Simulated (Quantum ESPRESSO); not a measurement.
Consider MgO (Periclase), space group Fm-3m.

```
Mg O
1.0
     0.00000    2.08016    2.08016
     2.08016    0.00000    2.08016
     2.08016    2.08016    0.00000
Mg O
1 1
Direct
  0.00000 0.00000 0.00000
  0.50000 0.50000 0.50000
```

Method: DFT LDA, scalar-relativistic, plane waves, PseudoDojo norm-conserving pseudopotentials (Quantum ESPRESSO 7.5). Run with cutoff 84 Ry, 8×8×8 k-mesh, fixed occupations, response threshold 1.00e-18, field response on, q point (0, 0, 0).

The database entry behind the starting cell differs from later determinations by our own check (about 0.1 % long), so it need not match the best structure at ambient conditions.

Question: What does the calculation give for the Born charge (rows field, columns displacement), before the sum rule?

Neutrality makes the Born charges add up to zero. The most electronegative element, O, alone carries negative charge. Mean Born charge (rows field, columns displacement), before the sum rule: Mg1 1.97, O2 -1.97 e.

Born charge (rows field, columns displacement), before the sum rule (e), principal values of the symmetric part by kind of site:

```tsv
atom	atoms with these values	low	middle	high	mean
Mg1	1	1.97	1.97	1.97	1.97
O2	1	-1.97	-1.97	-1.97	-1.97
```

In full for O2:

```
-1.97  0.00  0.00
 0.00 -1.97  0.00
 0.00  0.00 -1.97
```

Measured cost of this study's runs, whether or not they are used above (LDA, MgO, 2 atoms, k-mesh 8×8×8, cutoff 84 Ry), all on 4 MPI ranks of Arm Neoverse V1, shared host:

| program | run | wall time |
| --- | --- | --- |
| Quantum ESPRESSO's pw.x | SCF | 4 s |
| Quantum ESPRESSO's ph.x | phonons by linear response | 57 s |

Each time is that of one step. Some steps read the files of earlier runs, which need not all be listed here.

[Host names and launcher messages were left out of these logs when they were recorded.]

[Logs are printed without paths, hosts, clocks, repeated set-up lines and the standing remarks that a program may print on its own settings, such as how far it seeks lower states.]

[Hosts, paths, dates, database ids (printed as entryN), source tags and the programs' standing remarks are cut or masked in the printed files.]
